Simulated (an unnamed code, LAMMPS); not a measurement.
**What do other settings change for amorphous Si (127 atoms)?**

Density of this cell: 2.26 g/cm³. The cell holds 127 atoms: 127 Si. Its edges and angles: a = 13.787 Å, b = 13.787 Å, c = 13.787 Å, α = 90.0°, β = 90.0°, γ = 90.0°. 127 atoms (127 Si) placed at random at 2.26 g/cm³, melted at 2500 K for 20 ps at fixed volume with the modified Tersoff potential (Kumagai, Izumi, Hara and Sakai, Comput. Mater. Sci. 39, 457 (2007)). Quenched from 2500 K to 300 K at 10 K/ps and fixed volume, held 5 ps.

Geometry: as built.

Reference run: Kohn-Sham DFT, PBE, PAW (set soft_2), plane waves (unnamed code), cutoff 420 eV, Γ point, gaussian smearing of 0.025 eV.

```
r.m.s. force component                           : 0.5061 eV/Å
pressure                                         : -0.6001 GPa
spacing of highest filled and lowest empty level : 0.0759 eV
SCF cycles                                       : 9
time                                             : 47 s on 4 threads of Arm Neoverse V2, shared host
```

Q: Estimate how much each variant changes the results, and its time and memory.
- functional r2SCAN (500 eV)
- functional LDA
- functional PBEsol
- hamiltonian.xc = "revpbe" and scf.mixing.preconditioner = "kerker_dos"

Each row is set against the plane-wave reference (Kohn-Sham DFT, PBE, PAW (set soft_2), plane waves; r.m.s. force component 0.506 eV/Å). Times are for 4 threads of Arm Neoverse V2, shared host. The reference's time includes grids, which some other runs skip.

```csv
run,"Δ force, r.m.s. (meV/Å)",share of r.m.s. force (%),Δ pressure (GPa),Δ gap (eV),cycles,time,host memory (GiB)
reference,-,-,-,-,9,47 s,2.8
functional r2SCAN (500 eV),66.9,13.2,-1.15,0.0045,12,1.9 min,6.5
functional LDA,34.2,6.76,-3.19,-0.0022,9,39 s,2.6
functional PBEsol,17.5,3.46,-1.82,-8.0e-4,9,42 s,2.8
hamiltonian.xc = "revpbe" and scf.mixing.preconditioner = "kerker_dos",10.8,2.14,1.06,3.0e-4,14,48 s,2.8
```

Among the changes of functional, dispersion, potentials or spin set against this reference that can be judged, functional r2SCAN (500 eV) moves the forces most, by 67 meV/Å r.m.s. (13 %). Left aside, for changing more than the model or being in doubt: hamiltonian.xc = "revpbe" and scf.mixing.preconditioner = "kerker_dos" (11 meV/Å). 

[Logs are printed without paths, hosts, clocks, repeated set-up lines and the standing remarks that a program may print on its own settings, such as how far it seeks lower states.]

[Hosts, paths, dates, database ids (printed as entryN), source tags and the programs' standing remarks are cut or masked in the printed files.]
